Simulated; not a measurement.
# Charge state 0 of V_Al in AlP (F-43m), part 2 of 2

Aim: the structure, spin and electronic states of V_Al in AlP (F-43m) with charge 0. The model is a cell of 64 host atoms with 1 Al taken out.

Plane-wave PAW DFT, PBE; relaxation and single points of a defect supercell.

So far. Step 3 (Single point on the relaxed structure): Under PBE at the first k-point of a 2×2×2 shifted mesh, the highest filled state is spin up, spread over 13 of 63 atoms, and the lowest empty one, 0.28 eV above it, is spin down, spread over 4 of 63 atoms.

### Step 3. Single point on the relaxed structure (continued)

Valence density in the ac plane at fractional y = 0.500, through the centre, with atoms of Al within 0.45 Å of it. It is the smooth field of the valence electrons, not physical close to the nuclei.

Ten even steps from '_' (0.02 e/Å³) to '@' (0.21 e/Å³), each cell a mean:
```
--++%%##==::________::==##%%++----##%%**--..______..--++%%##--
##%%@@%%**--::....::--**%%@@@@####@@@@##++--......::==##@@@@%%
****##%%##**========**##%%%%******##%%%%##++==--==++##%%%%##**
::--==**%%%%%%####%%@@%%**==--::::--++##%%@@%%##%%@@%%##++==::
__..::==##@@%%++++%%@@##==::..____..--++%%@@**++**@@%%++--..__
____..--**%%++::::==%%**--..________::==##**--::--**##==::____
____..--**%%**----++%%**--..________::==%%%%==--==%%%%++::..__
..::--++##@@@@####@@@@##==::..____..--**%%@@%%##%%@@%%**==::..
--==**##%%%%##****######++--..__..::==**####******##%%##**++==
##%%@@%%##++--::::--====--::..____..--====--::::::==**##%%%%##
++##@@%%++::..____....::....________..::::..____....--**@@@@**
::--####==..______________________________________..::++##**::
--++%%##==::__________....__________......________..--++%%##--
##%%@@%%**--::......::--::....____..::----::......::==##@@@@%%
****##%%##**++======++++==--..__..::--++++++==--==++##%%%%##**
::--==**%%@@%%####%%@@##++--..____::==**%%%%%%##%%@@%%##++==::
__..::==##@@%%++++%%@@##==::______..::++%%@@**++**@@%%**--..__
____..--**%%++::::==%%**--..________::==##**--::--**##==::____
____..--**%%**----**%%**--..______..::==%%%%==--==%%##++::..__
..::--++##@@@@####@@@@##++--::....::==**%%@@%%##%%@@%%**==::..
--==**##%%%%##****##%%%%##**==--==++**%%%%##******##%%##**++==
##%%@@%%##++--::::--++##%%@@%%####%%@@%%**==--::::==**##%%%%##
++##@@%%++::..____..::++##@@##++**@@@@**==::..__..::--**@@@@**
::--####==..________..--**##==::::++%%++::..______..::++##**::
```
Columns run along a (11.0 Å), rows up along c (11.0 Å). Atoms in or near the plane, at fractional coordinates: Al at (0.00, 0.00), Al at (0.25, 0.25), Al at (0.00, 0.50), Al at (0.25, 0.75), Al at (0.50, 0.00), Al at (0.75, 0.25), Al at (0.75, 0.75).

### Step 4. A variation

The first relaxation is repeated from another random start, with a change in its input.

The input, q0_M3.try0/input.yaml:

```yaml
crystal:
  lattice:
    - [11.01411828, 0.0, 0.0]
    - [0.0, 0.0, -11.01411828]
    - [0.0, 11.01411828, 0.0]
  atoms:
    - { symbol: Al, position: [0.0, 0.0, 0.0] }
    - { symbol: Al, position: [0.0, 0.25, 0.25] }
[... 5 atom lines left out ...]
    - { symbol: P, position: [0.375, 0.375, 0.375] }
[... 3 atom lines left out ...]
    - { symbol: Al, position: [0.25, 0.25, 0.5] }
[... 6 atom lines left out ...]
    - { symbol: Al, position: [0.25, 0.5, 0.25] }
[... 7 atom lines left out ...]
    - { symbol: Al, position: [0.25, 0.5, 0.75] }
    - { symbol: Al, position: [0.25, 0.75, 0.5] }
[... 2 atom lines left out ...]
    - { symbol: P, position: [0.375, 0.625, 0.625] }
[... 10 atom lines left out ...]
    - { symbol: Al, position: [0.5, 0.25, 0.75] }
[... 3 atom lines left out ...]
    - { symbol: P, position: [0.625, 0.375, 0.625] }
[... 6 atom lines left out ...]
    - { symbol: P, position: [0.625, 0.625, 0.375] }
[... 3 atom lines left out ...]
    - { symbol: Al, position: [0.5, 0.75, 0.75] }
    - { symbol: Al, position: [0.75, 0.5, 0.75] }
    - { symbol: Al, position: [0.75, 0.75, 0.5] }
[... 3 atom lines left out ...]
    - { symbol: P, position: [0.875, 0.875, 0.875] }
  host:
    repeats: [2, 2, 2]
    atoms:
      - { symbol: Al, position: [0.0, 0.0, 0.0] }
      - { symbol: Al, position: [0.0, 0.5, 0.5] }
      # ... 6 more atoms of the perfect host
basis:
  ecutwfc: 420
  xc_grid: 2
hamiltonian:
  xc: pbe
kpoints:
  mp_grid: { grid: [1, 1, 1] }
magnetization:
  spin_polarized: true
  initial_magnetization: 3
  spin_locking: { lock_magnetization: hard }
scf:
  occupations: { method: fermi_dirac, width: 0.01 }
  max_iter: 60
output:
  forces: true
  charged_corrections:
    epsilon: 8.12
    static_epsilon: 10.38
    defect_position: [0.5, 0.5, 0.5]
relax:
  f_tol: 0.01
  max_steps: 40
  random_displacement: { amplitude: 0.05, seed: 2884 }
  constraints:
    - { sites: [0, 1, 2, 3, 4, 5, 6, 8, 9, 10, 12, 13, 14, 15, 16, 17, 19, 20, 21, 22, 23, 24, 25, 28, 29, 31, 32, 34, 35, 36, 37, 38, 39, 40, 42, 44, 46, 47, 48, 51, 53, 54, 55, 59, 60, 61, 62], fix: xyz }
```

Run with:

```bash
dft run input.yaml --threads 4 --pin off --max-ram 9420MiB --backend cpu --events-out ev --progress --plain --runs-dir out
```

It took 37 s on 4 threads of Arm Neoverse V2, shared host; peak memory 1.6 GiB.

What was changed: neighbours alone relax (within 4.5 A). The energy moves by 2.4 meV alone, so this change doesn't matter here.

### Step 5. Summary of results

```
charge                                                                 : 0
total moment                                                           : 3.00 μB, locked in the input
energy gained in the first finished relaxation of this state as set up : 0.77 eV, from the randomly displaced start
largest displacement from the ideal sites                              : 0.06 Å
atoms nearest to the centre                                            : P 2.44, P 2.44, P 2.44, P 2.45, Al 3.88, Al 3.88, Al 3.88, Al 3.88, Al 3.88, Al 3.88, Al 3.88, Al 3.88, Al 3.89, Al 3.89 Å
highest filled state at the first k-point                              : spin up, spread over 13 of 63 atoms
lowest empty state at the first k-point                                : 0.28 eV above it, spin down, spread over 4 of 63 atoms
largest contact hyperfine coupling                                     : 94 MHz (31P, P46)
```

What this shows: At charge 0 the cell relaxes by 0.77 eV from its start (a figure that depends in part on that start) in its first finished relaxation; after the last one (PBE) atoms stand up to 0.06 Å from the ideal sites; at the first k-point the highest filled state is spread over 13 of 63 atoms and the lowest empty one lies 0.28 eV above it. place-levels (PBE) holds charge 0 at 3 μB. The energy fell by 0.771 eV from the randomly displaced start; against the sites as typed, P31 ends farthest off, by 0.06 Å, once the mean shift is taken out. What this leaves open: PBE makes the gap too small and tends to spread out bound carriers.

[Logs are printed without paths, hosts, clocks, repeated set-up lines and the standing remarks that a program may print on its own settings, such as how far it seeks lower states.]

[Hosts, paths, dates, database ids (printed as entryN), source tags and the programs' standing remarks are cut or masked in the printed files.]

[A defect's name tells the site on which it was built; relaxed atoms can leave that site.]

[For some hosts the program warned that the k-mesh of the response run may be too coarse for force constants and the static dielectric constant; such warnings are not shown here.]
